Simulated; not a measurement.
# GaAs (F-43m): optical mode 2 T2, doublet against strain, fitted and tested on a withheld row

System: GaAs (F-43m), 1 Ga and 1 As in the cell. From the study “GaAs (F-43m): modes against biaxial strain in the (001) plane”.

Method: DFT LDA, scalar-relativistic, plane waves, PAW; PAW set soft_1. Settings shared by all rows: cutoff 420 eV. The gap on the mesh falls to 0.11 eV within the series; members under 0.15 eV ran without the field response. 3 further members of the series met a limit of time or did not converge and are missing. At strain (%) 3 the gap on the mesh is under 0.05 eV, where mesh and smearing no longer suit, so this member is left out. With the field response the log warns that the k mesh is coarse for the force constants too, so the frequencies are to be taken as unconverged. These are harmonic frequencies at zero temperature: anharmonic shifts, linewidths and thermal expansion are left out.

Without the LO-TO term; optical modes are counted from below at rest and tracked from member to member by their patterns, and modes that stay within 0.3 cm⁻¹ of each other stand once; labels, where given, are those at rest; members with a gap under 0.05 eV are left out; the edges not held and the atoms are relaxed in each cell.

The table, with one value held back:

| strain (%) | optical mode 2 T2, doublet (cm⁻¹) |
| --- | --- |
| -1 | 271.93 |
| 0 | 268.67 |
| 1 | ? |
| 2 | 261.56 |
| 4 | 253.53 |

What optical mode 2 T2, doublet should the row at strain = 1 % hold? Fit a suitable law to the other rows.

**Law.** A mode that keeps its pattern shifts smoothly with strain, linearly at first; a parabola holds the slope and its change. In symbols, ω = c0 + c1 x + c2 x², x in %, with optical mode 2 T2, doublet in cm⁻¹.

**Fit.** Least squares on 4 rows gives c0 = 268.685, c1 = -3.3471 and c2 = -0.11023.

| strain (%) | computed | fit | computed − fit |
| --- | --- | --- | --- |
| -1 | 271.93 | 271.922 | 0.008 |
| 0 | 268.67 | 268.685 | -0.015 |
| 2 | 261.56 | 261.550 | 0.010 |
| 4 | 253.53 | 253.533 | -0.003 |

At zero strain the mode shifts by -3.35 cm⁻¹, or -1.25 %, for each percent of strain.

**Prediction.** At strain = 1 % the law predicts 265.228 cm⁻¹. The computed value is 265.21 cm⁻¹, 0.018 below the prediction (under 0.1 % of it). The row lies between fitted rows, so this is an interpolation.

Wall times in the study that this comes from, which may hold more runs than are used here (LDA, GaAs, 2 atoms, cutoff 420 eV), all on 4 threads of Arm Neoverse V2, shared host:

| run | k-mesh | runs | wall time |
| --- | --- | --- | --- |
| cell relaxation | 12×12×12 | 1 | 5.6 s |
| cell relaxation | 20×20×20 | 5 | 15 to 50 s each |
| DFPT phonons | 20×20×20 | 5 | 1.9 to 16 min each |

[Hosts, paths, dates, database ids (printed as entryN), source tags and the programs' standing remarks are cut or masked in the printed files.]
